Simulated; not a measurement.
# Calculated records

## Lattice dynamics of VH (Fm-3m)

Symmetry: Fm-3m, No. 225, cubic system. The conventional cell has a = 3.869 Å, b = 3.869 Å, c = 3.869 Å, α = 90.00°, β = 90.00°, γ = 90.00°. Nearest to V lie 6 H at 1.93 Å. Nearest to H lie 6 V at 1.93 Å. Farther neighbours are not listed.

```yaml
method: DFT LDA, scalar-relativistic, plane waves, norm-conserving pseudopotentials
program: unnamed code
settings_of_one_run: cutoff 1142.88 eV, 16×16×16 k-mesh, 4×4×4 q-mesh, Methfessel-Paxton occupations, smearing width 0.15 eV
cost: 5 runs, 7.5 min in all on 4 threads of Arm Neoverse V2, shared host (the runs of this entry)
notes: This run has no spin polarisation, although V can carry a moment. The program’s warnings: eigensolver not converged. With no gap, or one that is small against the smearing, the frequencies hang on the k mesh and the smearing, most of all near Kohn anomalies. The phonon runs are without spin polarisation, although V often carries a moment. A phonon run warned that its eigensolver left some bands unconverged in a pass. These are harmonic frequencies at zero temperature: anharmonic shifts, linewidths and thermal expansion are left out.
space_group_after_relaxation_within_0p01_a: Fm-3m
volume_per_atom: 7.24 Å³
electronic_character: no gap on this mesh
highest_optical_mode_at_the_zone_centre_no_lo_to_term: 1068 cm⁻¹
lowest_optical_zone_centre_mode: 1068 cm⁻¹
lowest_mode_on_the_q_mesh_acoustic_modes_at_gamma_apart: 75.1 cm⁻¹
highest_frequency_on_the_path_or_at_a_solved_wavevector: 1128 cm⁻¹
zero_point_energy_per_atom: 117 meV
heat_capacity_at_300_k: 13.5 J/(mol atoms K)
vibrational_entropy_at_300_k: 16.2 J/(mol atoms K)
debye_temperature_second_moment: 1428 K
imaginary_modes_on_the_4x4x4_q_mesh: none
```

The structure is a minimum as far as tested: no mode is imaginary at the 8 irreducible wavevectors of the 4×4×4 mesh, and the softest away from the acoustic zeros lies at 75 cm⁻¹. The optical modes at Γ form one degenerate level at 1068 cm⁻¹.

[Logs are printed without paths, hosts, clocks, repeated set-up lines and the standing remarks that a program may print on its own settings, such as how far it seeks lower states.]

[Hosts, paths, dates, database ids (printed as entryN), source tags and the programs' standing remarks are cut or masked in the printed files.]
